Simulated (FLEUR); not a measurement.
# How all numerical settings together moves the magnetism of CeCoSi, part 4 of 5

Wanted: the cheapest choice of all numerical settings together that holds the magnetic results of CeCoSi.

FLEUR MaX-R8.1; PBE with U = 6 eV on Ce f; all-electron FLAPW, Dirac cores, scalar-relativistic bands.

So far, largest spin moment in the muffin-tin sphere (μB): step 2 (rung 1 (Kmax 2.86 1/bohr, mesh 4×4×2), start ferro ++++) 1.02; step 3 (rung 1 (Kmax 2.86 1/bohr, mesh 4×4×2), start antiferro +-+-) 1.00; step 4 (rung 2 (Kmax 3.52 1/bohr, mesh 4×4×4), start ferro ++++) 1.00; step 5 (rung 2 (Kmax 3.52 1/bohr, mesh 4×4×4), start antiferro +-+-) 1.00; step 6 (rung 3 (Kmax 4.4 1/bohr, mesh 8×8×4), start ferro ++++) 0.998.

### 7. Rung 3 (Kmax 4.4 1/bohr, mesh 8×8×4), start antiferro +-+-

The seed on Co dies away in this run, so the pattern is judged on the other seeded atoms.

The input, inp.xml:

```
<?xml version="1.0" encoding="UTF-8" standalone="no"?>
<fleurInput fleurInputVersion="0.39">
   <comment>
      CeCoSi
   </comment>
   <calculationSetup>
      <cutoffs Kmax="4.4" Gmax="13.2" GmaxXC="13.2" numbands="0"/>
      <scfLoop itmax="130" minDistance="0.0001" maxIterBroyd="15" imix="Anderson" alpha="0.05" precondParam="0.0" spinf="2.0" sdNocoIR="T"/>
      <coreElectrons ctail="T" frcor="F" kcrel="0" coretail_lmax="0"/>
      <xcFunctional name="pbe" relativisticCorrections="F"/>
      <magnetism jspins="2"/>
      <soc l_soc="F" theta="0.0" phi="0.0" spav="F"/>
      <expertModes spex="0" secvar="F"/>
      <geometryOptimization l_f="F" forcealpha="1.0" forcemix="BFGS" epsdisp="0.00001" epsforce="0.00001"/>
      <ldaU l_linMix="F" mixParam="0.05" spinf="1.0"/>
   </calculationSetup>
   <cell>
      <bzIntegration valenceElectrons="66.0" mode="hist" fermiSmearingEnergy="0.00293995">
         <kPointListSelection listName="default-1"/>
         <xi:include xmlns:xi="http://www.w3.org/2001/XInclude" href="kpts.xml"> </xi:include>
      </bzIntegration>
      <xi:include xmlns:xi="http://www.w3.org/2001/XInclude" href="sym.xml"> </xi:include>
      <bulkLattice scale="1.0">
         <bravaisMatrix>
            <row-1>    7.6048860703542154     0.0000000000000000     0.0000000000000000</row-1>
            <row-2>    0.0000000000000000     7.6048860703542154     0.0000000000000000</row-2>
            <row-3>    0.0000000000000000     0.0000000000000000    12.9322113441523481</row-3>
         </bravaisMatrix>
      </bulkLattice>
   </cell>
   <atomSpecies>
      <species name="Cerium (Ce1.000" element="Ce" atomicNumber="58">
         <mtSphere radius="2.8" gridPoints="925" logIncrement="0.014"/>
         <atomicCutoffs lmax="8" lnonsphr="6"/>
         <electronConfig flipSpins="F">
            <coreConfig>(1s1/2) (2s1/2) (2p1/2) (2p3/2) (3s1/2) (3p1/2) (3p3/2) (4s1/2) (3d3/2) (3d5/2) (4p1/2) (4p3/2) (4d3/2) (4d5/2)</coreConfig>
            <valenceConfig>(5s1/2) (5p1/2) (5p3/2) (6s1/2) (5d3/2) (5d5/2) (4f5/2) (4f7/2)</valenceConfig>
            <stateOccupation state="(5d3/2)" spinUp="0.2" spinDown="0.2"/>
            <stateOccupation state="(5d5/2)" spinUp="0.3" spinDown="0.3"/>
            <stateOccupation state="(4f5/2)" spinUp="0.4285714285714" spinDown="0.0"/>
            <stateOccupation state="(4f7/2)" spinUp="0.5714285714286" spinDown="0.0"/>
         </electronConfig>
         <energyParameters s="6" p="6" d="5" f="4"/>
         <ldaU l="3" U="6.0" J="0.0" l_amf="F"/>
         <lo type="SCLO" l="0" n="5" eDeriv="0"/>
         <lo type="SCLO" l="1" n="5" eDeriv="0"/>
      </species>
      <species name="Cerium (Ce-1.000" element="Ce" atomicNumber="58">
         <mtSphere radius="2.8" gridPoints="925" logIncrement="0.014"/>
         <atomicCutoffs lmax="8" lnonsphr="6"/>
         <electronConfig flipSpins="F">
            <coreConfig>(1s1/2) (2s1/2) (2p1/2) (2p3/2) (3s1/2) (3p1/2) (3p3/2) (4s1/2) (3d3/2) (3d5/2) (4p1/2) (4p3/2) (4d3/2) (4d5/2)</coreConfig>
            <valenceConfig>(5s1/2) (5p1/2) (5p3/2) (6s1/2) (5d3/2) (5d5/2) (4f5/2) (4f7/2)</valenceConfig>
            <stateOccupation state="(5d3/2)" spinUp="0.2" spinDown="0.2"/>
            <stateOccupation state="(5d5/2)" spinUp="0.3" spinDown="0.3"/>
            <stateOccupation state="(4f5/2)" spinUp="0.0" spinDown="0.4285714285714"/>
            <stateOccupation state="(4f7/2)" spinUp="0.0" spinDown="0.5714285714286"/>
         </electronConfig>
         <energyParameters s="6" p="6" d="5" f="4"/>
         <ldaU l="3" U="6.0" J="0.0" l_amf="F"/>
         <lo type="SCLO" l="0" n="5" eDeriv="0"/>
         <lo type="SCLO" l="1" n="5" eDeriv="0"/>
      </species>
      <species name="Cobalt (Co2.001" element="Co" atomicNumber="27">
         <mtSphere radius="2.59" gridPoints="857" logIncrement="0.014"/>
         <atomicCutoffs lmax="8" lnonsphr="6"/>
         <electronConfig flipSpins="F">
            <coreConfig>(1s1/2) (2s1/2) (2p1/2) (2p3/2)</coreConfig>
            <valenceConfig>(3s1/2) (3p1/2) (3p3/2) (4s1/2) (3d3/2) (3d5/2)</valenceConfig>
            <stateOccupation state="(3d3/2)" spinUp="1.5005" spinDown="1.2995"/>
            <stateOccupation state="(3d5/2)" spinUp="3.0" spinDown="1.2"/>
         </electronConfig>
         <energyParameters s="4" p="4" d="3" f="4"/>
         <lo type="SCLO" l="0" n="3" eDeriv="0"/>
         <lo type="SCLO" l="1" n="3" eDeriv="0"/>
      </species>
      <species name="Cobalt (Co-2.001" element="Co" atomicNumber="27">
         <mtSphere radius="2.59" gridPoints="857" logIncrement="0.014"/>
         <atomicCutoffs lmax="8" lnonsphr="6"/>
         <electronConfig flipSpins="F">
            <coreConfig>(1s1/2) (2s1/2) (2p1/2) (2p3/2)</coreConfig>
            <valenceConfig>(3s1/2) (3p1/2) (3p3/2) (4s1/2) (3d3/2) (3d5/2)</valenceConfig>
            <stateOccupation state="(3d3/2)" spinUp="1.2995" spinDown="1.5005"/>
            <stateOccupation state="(3d5/2)" spinUp="1.2" spinDown="3.0"/>
         </electronConfig>
         <energyParameters s="4" p="4" d="3" f="4"/>
         <lo type="SCLO" l="0" n="3" eDeriv="0"/>
         <lo type="SCLO" l="1" n="3" eDeriv="0"/>
      </species>
      <species name="Silicon (Si)" element="Si" atomicNumber="14">
         <mtSphere radius="1.69" gridPoints="559" logIncrement="0.02"/>
         <atomicCutoffs lmax="8" lnonsphr="6"/>
         <electronConfig flipSpins="F">
            <coreConfig>(1s1/2) (2s1/2) (2p1/2) (2p3/2)</coreConfig>
            <valenceConfig>(3s1/2) (3p1/2) (3p3/2)</valenceConfig>
            <stateOccupation state="(3p1/2)" spinUp="0.333333" spinDown="0.333333"/>
            <stateOccupation state="(3p3/2)" spinUp="0.666667" spinDown="0.666667"/>
         </electronConfig>
         <energyParameters s="3" p="3" d="3" f="4"/>
      </species>
   </atomSpecies>
   <atomGroups>
      <atomGroup species="Cerium (Ce1.000">
         <relPos label="                   1">.0000000000 1.000/2.000 .3167680400</relPos>
         <force calculate="T" relaxXYZ="TTT"/>
      </atomGroup>
      <atomGroup species="Cerium (Ce-1.000">
         <relPos label="                   2">1.000/2.000 .0000000000 -.3167680400</relPos>
         <force calculate="T" relaxXYZ="TTT"/>
      </atomGroup>
      <atomGroup species="Cobalt (Co2.001">
         <relPos label="                   3">.0000000000 .0000000000 .0000000000</relPos>
         <force calculate="T" relaxXYZ="TTT"/>
      </atomGroup>
      <atomGroup species="Cobalt (Co-2.001">
         <relPos label="                   4">1.000/2.000 1.000/2.000 .0000000000</relPos>
         <force calculate="T" relaxXYZ="TTT"/>
      </atomGroup>
      <atomGroup species="Silicon (Si)">
         <relPos label="                   5">.0000000000 1.000/2.000 -.1693653100</relPos>
         <force calculate="T" relaxXYZ="TTT"/>
      </atomGroup>
      <atomGroup species="Silicon (Si)">
         <relPos label="                   6">1.000/2.000 .0000000000 .1693653100</relPos>
         <force calculate="T" relaxXYZ="TTT"/>
      </atomGroup>
   </atomGroups>
   <output dos="F" band="F" slice="F">
      <bandDOS minEnergy="-.5*Htr" maxEnergy="0.5*Htr" sigma="0.015" storeEVData="T"/>
      <plotting iplot="0" polar="F">
         <plot TwoD="T" vec1="  1.0  0.0  0.0" vec2="  0.0  1.0  0.0" vec3="  0.0  0.0  1.0" zero="  0.0  0.0  0.0" file="plot"/>
      </plotting>
      <moessbauerParams electricFieldGradient="F" isomerShift="F" coreHyperfine="F" valenceHyperfine="F"/>
   </output>
</fleurInput>
```

The input, crystal.txt:

```
CeCoSi
&input film=F cartesian=F /
4.02433240000  0.00000000000  0.00000000000
0.00000000000  4.02433240000  0.00000000000
0.00000000000  0.00000000000  6.84343153000
1.8897261246
1.0 1.0 1.0

6
58 0.00000000000  0.50000000000  0.31676804000 : 1.000
58 0.50000000000  0.00000000000  0.68323196000 : -1.000
27 0.00000000000  0.00000000000  0.00000000000 : 2.001
27 0.50000000000  0.50000000000  0.00000000000 : -2.001
14 0.00000000000  0.50000000000  0.83063469000
14 0.50000000000  0.00000000000  0.16936531000

&kpt div1=8 div2=8 div3=4 gamma=T /
```

Command:

```sh
$ OMP_NUM_THREADS=1 inpgen -f crystal.txt > inpgen.log  # inp.xml is then edited as shown
$ OMP_NUM_THREADS=1 mpirun -n 8 fleur_MPI > fleur.log
```

What it wrote:

```text
[banner, memory and clock lines left out]
Welcome to FLEUR        (www.flapw.de)
      MaX-Release 8.1          (www.max-centre.eu)

 ========== k-point set info ==========
 Selected k-point list: default-1
 k-point list type: mesh
 0 x 0 x 0
 Number of k points: 80

 [... set-up left out ...]
 Iteration:     1   Distance:      28.80904057 me/bohr^3
 Iteration:     2   Distance:      24.19064073 me/bohr^3
 Iteration:     3   Distance:      21.78375497 me/bohr^3
 Iteration:     4   Distance:      19.59097784 me/bohr^3
 Iteration:     5   Distance:      11.67360226 me/bohr^3
[...]
<freeEnergy value="-21097.8538126368"/>
            <extrapolationTo0K value="-21097.8520661113"/>
         </totalEnergy>
         [... left out ...]
         <ldaUDensityMatrixConvergence>
            <distance spin="1" distance="0.000001"/>
            <distance spin="2" distance="0.000001"/>
         </ldaUDensityMatrixConvergence>
         <densityConvergence units="me/bohr^3">
            <chargeDensity spin="1" distance="0.0000575617"/>
            <chargeDensity spin="2" distance="0.0000568022"/>
            <overallChargeDensity distance="0.0000674357"/>
            <spinDensity distance="0.0000923695"/>
         </densityConvergence>
[... rest left out ...]
```

Wall time 19 min (8 MPI ranks of Arm Neoverse V2, shared host); peak memory 1.3 GiB; 2.5 h of CPU time.

Read from the output:

```yaml
free_energy: -574101.8491 eV
program_s_band_gap_on_this_mesh_in_a_metal_only_a_level_spacing: 0 eV
magnetization: 0 μB
final_state: antiferromagnetic
largest_moment: 1.005 μB
```

This start lies +7.6 meV a seeded atom from the first, a change of +1.2 meV since rung 2; its largest moment is 1.00 μB.

### 8. Rung 4 (Kmax 5.06 1/bohr, mesh 10×10×6), start ferro ++++

The k list default-1 (kpts.xml, not shown) is a Γ-centred 10×10×6 mesh.

The input, inp.xml:

```
<?xml version="1.0" encoding="UTF-8" standalone="no"?>
<fleurInput fleurInputVersion="0.39">
   <comment>
      CeCoSi
   </comment>
   <calculationSetup>
      <cutoffs Kmax="5.06" Gmax="15.2" GmaxXC="15.2" numbands="0"/>
      <scfLoop itmax="130" minDistance="0.0001" maxIterBroyd="15" imix="Anderson" alpha="0.05" precondParam="0.0" spinf="2.0" sdNocoIR="T"/>
      <coreElectrons ctail="T" frcor="F" kcrel="0" coretail_lmax="0"/>
      <xcFunctional name="pbe" relativisticCorrections="F"/>
      <magnetism jspins="2"/>
      <soc l_soc="F" theta="0.0" phi="0.0" spav="F"/>
      <expertModes spex="0" secvar="F"/>
      <geometryOptimization l_f="F" forcealpha="1.0" forcemix="BFGS" epsdisp="0.00001" epsforce="0.00001"/>
      <ldaU l_linMix="F" mixParam="0.05" spinf="1.0"/>
   </calculationSetup>
   <cell>
      <bzIntegration valenceElectrons="66.0" mode="hist" fermiSmearingEnergy="0.00293995">
         <kPointListSelection listName="default-1"/>
         <xi:include xmlns:xi="http://www.w3.org/2001/XInclude" href="kpts.xml"> </xi:include>
      </bzIntegration>
      <xi:include xmlns:xi="http://www.w3.org/2001/XInclude" href="sym.xml"> </xi:include>
      <bulkLattice scale="1.0">
         <bravaisMatrix>
            <row-1>    7.6048860703542154     0.0000000000000000     0.0000000000000000</row-1>
            <row-2>    0.0000000000000000     7.6048860703542154     0.0000000000000000</row-2>
            <row-3>    0.0000000000000000     0.0000000000000000    12.9322113441523481</row-3>
         </bravaisMatrix>
      </bulkLattice>
   </cell>
   <atomSpecies>
      <species name="Cerium (Ce1.000" element="Ce" atomicNumber="58">
         <mtSphere radius="2.8" gridPoints="925" logIncrement="0.014"/>
         <atomicCutoffs lmax="10" lnonsphr="8"/>
         <electronConfig flipSpins="F">
            <coreConfig>(1s1/2) (2s1/2) (2p1/2) (2p3/2) (3s1/2) (3p1/2) (3p3/2) (4s1/2) (3d3/2) (3d5/2) (4p1/2) (4p3/2) (4d3/2) (4d5/2)</coreConfig>
            <valenceConfig>(5s1/2) (5p1/2) (5p3/2) (6s1/2) (5d3/2) (5d5/2) (4f5/2) (4f7/2)</valenceConfig>
            <stateOccupation state="(5d3/2)" spinUp="0.2" spinDown="0.2"/>
            <stateOccupation state="(5d5/2)" spinUp="0.3" spinDown="0.3"/>
            <stateOccupation state="(4f5/2)" spinUp="0.4285714285714" spinDown="0.0"/>
            <stateOccupation state="(4f7/2)" spinUp="0.5714285714286" spinDown="0.0"/>
         </electronConfig>
         <energyParameters s="6" p="6" d="5" f="4"/>
         <ldaU l="3" U="6.0" J="0.0" l_amf="F"/>
         <lo type="SCLO" l="0" n="5" eDeriv="0"/>
         <lo type="SCLO" l="1" n="5" eDeriv="0"/>
      </species>
      <species name="Cobalt (Co2.001" element="Co" atomicNumber="27">
         <mtSphere radius="2.59" gridPoints="857" logIncrement="0.014"/>
         <atomicCutoffs lmax="10" lnonsphr="8"/>
         <electronConfig flipSpins="F">
            <coreConfig>(1s1/2) (2s1/2) (2p1/2) (2p3/2)</coreConfig>
            <valenceConfig>(3s1/2) (3p1/2) (3p3/2) (4s1/2) (3d3/2) (3d5/2)</valenceConfig>
            <stateOccupation state="(3d3/2)" spinUp="1.5005" spinDown="1.2995"/>
            <stateOccupation state="(3d5/2)" spinUp="3.0" spinDown="1.2"/>
         </electronConfig>
         <energyParameters s="4" p="4" d="3" f="4"/>
         <lo type="SCLO" l="0" n="3" eDeriv="0"/>
         <lo type="SCLO" l="1" n="3" eDeriv="0"/>
      </species>
      <species name="Silicon (Si)" element="Si" atomicNumber="14">
         <mtSphere radius="1.69" gridPoints="559" logIncrement="0.02"/>
         <atomicCutoffs lmax="10" lnonsphr="8"/>
         <electronConfig flipSpins="F">
            <coreConfig>(1s1/2) (2s1/2) (2p1/2) (2p3/2)</coreConfig>
            <valenceConfig>(3s1/2) (3p1/2) (3p3/2)</valenceConfig>
            <stateOccupation state="(3p1/2)" spinUp="0.333333" spinDown="0.333333"/>
            <stateOccupation state="(3p3/2)" spinUp="0.666667" spinDown="0.666667"/>
         </electronConfig>
         <energyParameters s="3" p="3" d="3" f="4"/>
      </species>
   </atomSpecies>
   <atomGroups>
      <atomGroup species="Cerium (Ce1.000">
         <relPos label="                   1">-1.000/4.000 1.000/4.000 .3167680400</relPos>
         <relPos label="                   2">1.000/4.000 -1.000/4.000 -.3167680400</relPos>
         <force calculate="T" relaxXYZ="TTT"/>
      </atomGroup>
      <atomGroup species="Cobalt (Co2.001">
         <relPos label="                   3">-1.000/4.000 -1.000/4.000 .0000000000</relPos>
         <relPos label="                   4">1.000/4.000 1.000/4.000 .0000000000</relPos>
         <force calculate="T" relaxXYZ="TTT"/>
      </atomGroup>
      <atomGroup species="Silicon (Si)">
         <relPos label="                   5">-1.000/4.000 1.000/4.000 -.1693653100</relPos>
         <relPos label="                   6">1.000/4.000 -1.000/4.000 .1693653100</relPos>
         <force calculate="T" relaxXYZ="TTT"/>
      </atomGroup>
   </atomGroups>
   <output dos="F" band="F" slice="F">
      <bandDOS minEnergy="-.5*Htr" maxEnergy="0.5*Htr" sigma="0.015" storeEVData="T"/>
      <plotting iplot="0" polar="F">
         <plot TwoD="T" vec1="  1.0  0.0  0.0" vec2="  0.0  1.0  0.0" vec3="  0.0  0.0  1.0" zero="  0.0  0.0  0.0" file="plot"/>
      </plotting>
      <moessbauerParams electricFieldGradient="F" isomerShift="F" coreHyperfine="F" valenceHyperfine="F"/>
   </output>
</fleurInput>
```

The input, crystal.txt:

```
CeCoSi
&input film=F cartesian=F /
4.02433240000  0.00000000000  0.00000000000
0.00000000000  4.02433240000  0.00000000000
0.00000000000  0.00000000000  6.84343153000
1.8897261246
1.0 1.0 1.0

6
58 0.00000000000  0.50000000000  0.31676804000 : 1.000
58 0.50000000000  0.00000000000  0.68323196000 : 1.000
27 0.00000000000  0.00000000000  0.00000000000 : 2.001
27 0.50000000000  0.50000000000  0.00000000000 : 2.001
14 0.00000000000  0.50000000000  0.83063469000
14 0.50000000000  0.00000000000  0.16936531000

&kpt div1=10 div2=10 div3=6 gamma=T /
```

What it wrote:

```text
[banner, memory and clock lines left out]
Welcome to FLEUR        (www.flapw.de)
      MaX-Release 8.1          (www.max-centre.eu)

 ========== k-point set info ==========
 Selected k-point list: default-1
 k-point list type: mesh
 0 x 0 x 0
 Number of k points: 88

 [... set-up left out ...]
 Iteration:     1   Distance:      28.57260955 me/bohr^3
 Iteration:     2   Distance:      23.45123459 me/bohr^3
 Iteration:     3   Distance:      21.90165480 me/bohr^3
 Iteration:     4   Distance:      17.67323389 me/bohr^3
 Iteration:     5   Distance:      16.87936561 me/bohr^3
[...]
[... left out ...]
            <freeEnergy value="-21097.8561240539"/>
            <extrapolationTo0K value="-21097.8549212836"/>
         </totalEnergy>
         [... left out ...]
         <ldaUDensityMatrixConvergence>
            <distance spin="1" distance="0.000006"/>
            <distance spin="2" distance="0.000003"/>
         </ldaUDensityMatrixConvergence>
         <densityConvergence units="me/bohr^3">
            <chargeDensity spin="1" distance="0.0017693410"/>
            <chargeDensity spin="2" distance="0.0012508865"/>
            <overallChargeDensity distance="0.0015812405"/>
            <spinDensity distance="0.0026249281"/>
         </densityConvergence>
      </iteration>
```

Wall time 17 min (8 MPI ranks); peak memory 1.5 GiB.

The run was cut off at its time limit.

After 25 cycles the density distance stands at 0.0026 me/bohr³, still falling.

(Continued in part 5 of 5.)

[Logs and program files are shortened in this print: banners, set-up blocks, solver, clock and traceback lines can be left out without a mark of their own.]

[Logs are printed without paths, hosts, clocks, repeated set-up lines and the standing remarks that a program may print on its own settings, such as how far it seeks lower states.]

[Hosts, paths, dates, database ids (printed as entryN), source tags and the programs' standing remarks are cut or masked in the printed files.]

[Where a cell is said to come from a database of computed structures, the database is the Materials Project.]
